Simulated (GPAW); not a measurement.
# Optical response of Si2Mo, part 2 of 2

Aim: the dielectric function of Si2Mo, and the optical constants that follow from it. The cell comes from an older database entry, whose edges can differ from later determinations, mostly by under a per cent.

GPAW 26.7.0; DFT, PBE, plane-wave PAW (GPAW data sets), scalar-relativistic, RPA, optical limit.

So far. Step 2 (Ground state): There are states at the Fermi level within the smearing, so the occupations stay smeared and the carriers get a Drude term.

The database entry behind the starting cell is an old determination (1927), so it need not match the best structure at ambient conditions.

## Step 4: Dielectric function on the coarser mesh, 12×12×12 (continued)

Some rows of df_x.csv (energy; Re and Im without local fields; Re and Im with them):

```text
0.000000, 4370.640454, -0.000000, 4369.910901, -0.000000
0.555532, 7.081473, 5.709152, 6.382392, 5.629478
1.143969, 17.647963, 6.007076, 16.830263, 5.915495
1.768324, 20.951508, 4.859430, 19.857694, 4.699630
2.431988, 22.672029, 13.044110, 21.638408, 11.898125
3.138794, 20.143384, 15.304991, 19.588948, 14.174781
3.893091, 14.869570, 33.131168, 15.497659, 30.678502
4.699832, 1.581674, 21.610635, 2.741536, 20.924181
5.564682, -0.744058, 24.186219, 0.387313, 24.017676
6.494155, -11.607488, 13.802827, -11.254785, 14.469600
7.495775, -9.508554, 7.081413, -9.608143, 7.492849
8.578281, -6.450228, 4.234959, -6.611698, 4.306017
9.751884, -5.196993, 2.550792, -5.208155, 2.601333
11.028587, -3.282556, 1.447469, -3.305183, 1.445723
12.422601, -2.508628, 1.028971, -2.517455, 1.019872
13.950874, -1.680157, 0.635190, -1.684222, 0.634207
15.633783, -1.098925, 0.344617, -1.098024, 0.351252
17.496047, -0.581623, 0.191663, -0.604874, 0.202208
19.567954, -0.161365, 0.140287, -0.198949, 0.135562
21.887015, 0.111754, 0.139474, 0.076904, 0.117492
24.500258, 0.319029, 0.098837, 0.277514, 0.078108
```

The Im ε, E ∥ x has structure finer than the step of the table below, so its rows give means over 1 eV, whole bins alone (the curve runs from 0.305 to 25.0 eV). Peaks (eV: height): 4.0: 31.6, 5.7: 25.4.

Sum at mesh points, not converged in k. Table of Im ε, E ∥ x by photon energy; means over each step:

| photon energy (eV) | Im ε, E ∥ x |
| --- | --- |
| 1 | 4.15 |
| 2 | 6.71 |
| 3 | 14.0 |
| 4 | 25.2 |
| 5 | 21.4 |
| 6 | 21.2 |
| 7 | 11.2 |
| 8 | 5.88 |
| 9 | 3.87 |
| 10 | 2.28 |
| 11 | 1.53 |
| 12 | 1.29 |
| 13 | 0.851 |
| 14 | 0.654 |
| 15 | 0.448 |
| 16 | 0.307 |
| 17 | 0.235 |
| 18 | 0.169 |
| 19 | 0.162 |
| 20 | 0.134 |
| 21 | 0.120 |
| 22 | 0.120 |
| 23 | 0.106 |
| 24 | 0.0871 |

Values under 1 per cm are given as 1; sum at mesh points, not converged in k. Table of absorption coefficient, E ∥ x by photon energy:

| photon energy (eV) | absorption coefficient, E ∥ x (1/cm) |
| --- | --- |
| 1 | 46966 |
| 2 | 1.1e5 |
| 3 | 4.5e5 |
| 4 | 1.4e6 |
| 5 | 1.4e6 |
| 6 | 2.3e6 |
| 7 | 2.5e6 |
| 8 | 2.4e6 |
| 9 | 2.3e6 |
| 10 | 2.3e6 |
| 11 | 2.1e6 |
| 12 | 2.1e6 |
| 13 | 2.0e6 |
| 14 | 1.9e6 |
| 15 | 1.8e6 |
| 16 | 1.6e6 |
| 17 | 1.4e6 |
| 18 | 1.3e6 |
| 19 | 1.1e6 |
| 20 | 8.4e5 |
| 21 | 5.2e5 |
| 22 | 3.8e5 |
| 23 | 2.8e5 |
| 24 | 2.1e5 |

Sum at mesh points, not converged in k. Table of Im ε, E ∥ x by photon energy; read off at these points:

| photon energy (eV) | without local fields | with local fields |
| --- | --- | --- |
| 0.50 | 6.70 | 6.61 |
| 1.00 | 4.05 | 4.01 |
| 1.50 | 3.93 | 3.85 |
| 2.00 | 5.63 | 5.26 |
| 2.50 | 12.9 | 11.8 |
| 3.00 | 15.5 | 14.3 |
| 3.50 | 20.4 | 18.8 |
| 3.94 | 33.8 | 31.5 |
| 4.00 | 33.1 | 31.3 |
| 4.50 | 23.8 | 22.6 |
| 5.00 | 20.3 | 19.7 |
| 5.50 | 24.4 | 24.1 |
| 5.71 | 25.4 | 25.3 |
| 6.00 | 20.3 | 20.8 |
| 6.50 | 13.7 | 14.3 |
| 7.00 | 11.3 | 11.9 |
| 7.50 | 7.04 | 7.45 |
| 8.00 | 5.62 | 5.83 |
| 8.50 | 4.56 | 4.67 |
| 9.00 | 4.07 | 4.04 |
| 9.50 | 3.19 | 3.23 |
| 10.00 | 2.08 | 2.10 |
| 10.50 | 1.86 | 1.86 |
| 11.00 | 1.45 | 1.45 |
| 11.50 | 1.50 | 1.47 |
| 12.00 | 1.24 | 1.24 |
| 12.50 | 0.974 | 0.963 |
| 13.00 | 0.869 | 0.858 |
| 13.50 | 0.695 | 0.697 |
| 14.00 | 0.623 | 0.621 |
| 14.50 | 0.608 | 0.602 |
| 15.00 | 0.417 | 0.415 |
| 15.50 | 0.364 | 0.368 |
| 16.00 | 0.282 | 0.290 |
| 16.50 | 0.255 | 0.263 |
| 17.00 | 0.235 | 0.240 |
| 17.50 | 0.191 | 0.202 |
| 18.00 | 0.162 | 0.167 |
| 18.50 | 0.159 | 0.158 |
| 19.00 | 0.176 | 0.173 |
| 19.50 | 0.143 | 0.140 |
| 20.00 | 0.146 | 0.135 |
| 20.50 | 0.140 | 0.125 |
| 21.00 | 0.137 | 0.119 |
| 21.50 | 0.141 | 0.125 |
| 22.00 | 0.139 | 0.117 |
| 22.50 | 0.135 | 0.116 |
| 23.00 | 0.121 | 0.103 |
| 23.50 | 0.109 | 0.0969 |
| 24.00 | 0.102 | 0.0860 |
| 24.50 | 0.0988 | 0.0781 |

Sum at mesh points, not converged in k. Table of reflectivity at normal incidence, E ∥ x by photon energy; read off at these points:

| photon energy (eV) | reflectivity at normal incidence, E ∥ x (%) |
| --- | --- |
| 1 | 39.3 |
| 2 | 42.3 |
| 3 | 46.3 |
| 4 | 57.2 |
| 5 | 49.8 |
| 6 | 61.8 |
| 7 | 65.1 |
| 8 | 68.5 |
| 9 | 66.8 |
| 10 | 73.4 |
| 11 | 71.4 |
| 12 | 69.1 |
| 13 | 70.0 |
| 14 | 70.6 |
| 15 | 74.0 |
| 16 | 75.1 |
| 17 | 71.4 |
| 18 | 72.5 |
| 19 | 62.0 |
| 20 | 57.4 |
| 21 | 39.3 |
| 22 | 24.8 |
| 23 | 16.6 |
| 24 | 11.1 |

The loss function −Im 1/ε at q → 0, E ∥ x has structure finer than the step of the table below, so its rows give means over 1 eV, whole bins alone (the curve runs from 0.305 to 25.0 eV). Peaks (eV: height): 21.0: 8.53.

Sum at mesh points, not converged in k. Loss function −Im 1/ε at q → 0, E ∥ x against energy loss; means over each step:

energy loss (eV), loss function −Im 1/ε at q → 0, E ∥ x and a bar:
```
        1       0.02 
        2       0.01 
        3       0.02 
        4       0.03 
        5       0.05 
        6       0.04 
        7       0.05 
        8       0.07 
        9       0.08 
       10       0.08 
       11       0.11 
       12       0.14 #
       13       0.16 #
       14       0.21 #
       15       0.23 #
       16       0.29 #
       17       0.44 ##
       18       0.69 ###
       19       1.56 ######
       20       3.75 ###############
       21       7.63 ##############################
       22       5.37 #####################
       23       2.74 ###########
       24       1.34 #####
```

From ε follow the optical constants at some laser and lamp lines:

| wavelength (nm) | n | k | R (%) | 1/α |
| --- | --- | --- | --- | --- |
| 1064 | 4.14 | 0.686 | 38.4 | 124 nm |
| 800 | 4.27 | 0.427 | 38.9 | 149 nm |
| 532 | 4.91 | 1.072 | 45.6 | 39 nm |
| 450 | 4.64 | 1.363 | 44.9 | 26 nm |
| 405 | 4.73 | 1.553 | 46.3 | 21 nm |
| 248 | 3.59 | 2.745 | 49.8 | 7.2 nm |
| 193 | 2.10 | 3.950 | 66.7 | 3.9 nm |

In reflection the computed colour is light grey: x = 0.307, y = 0.329, luminous reflectivity 45 %.

## Step 5: What came out

| Quantity | Value |
| --- | --- |
| centre of weight of the strongest loss peak in the window, first axis | 21.2 eV |

**Reading.** At this level (PBE, RPA) Si2Mo is a metal. The mesh is too coarse to trust the carriers' weight, the reflectivity or the colour to better than tens of per cent. In reflection the computed colour is light grey: x = 0.307, y = 0.329, luminous reflectivity 45 %. The carriers' damping of 0.03 eV is typed, not computed; it shapes the response at the lowest energies. The curves end at 25 eV, about where the summed bands run out. In this version of GPAW the matrix elements of the optical limit are incomplete, which can lower ε − 1 by up to a tenth where first-row anions or d states rule, and shift it by more in d metals. GPAW's carrier term has the form −ωp²/(ω + i·rate)², which damps like twice the rate and fails at low energy, so the curves leave the lowest energies out. The sum runs over mesh points 0.23 Å⁻¹ apart with no interpolation, so peaks are partly noise of the mesh, and the Drude plasma energy, a sum over the Fermi surface, isn't converged. Besides steps told in other documents, this task had 1 step that ran out of time; those not told in a step above aren't shown.

Run times and hardware (GPAW, PBE, Si2Mo, 3 atoms, cutoff 400 eV), all on 1 thread of Arm Neoverse V1, shared host:

| run | k-mesh | local-field cutoff | wall time |
| --- | --- | --- | --- |
| SCF | 10×10×10 | – | 44 s |
| states at fixed density | 12×12×12 | – | 3.7 min |
| dielectric function | 12×12×12 | 80 eV | 37 s |

Each time is that of one step. Some steps read the files of earlier runs, which need not all be listed here.

[Machine, clock and banner lines and Python warnings are left out of the logs.]

[Logs are printed without paths, hosts, clocks, repeated set-up lines and the standing remarks that a program may print on its own settings, such as how far it seeks lower states.]

[Hosts, paths, dates, database ids (printed as entryN), source tags and the programs' standing remarks are cut or masked in the printed files.]
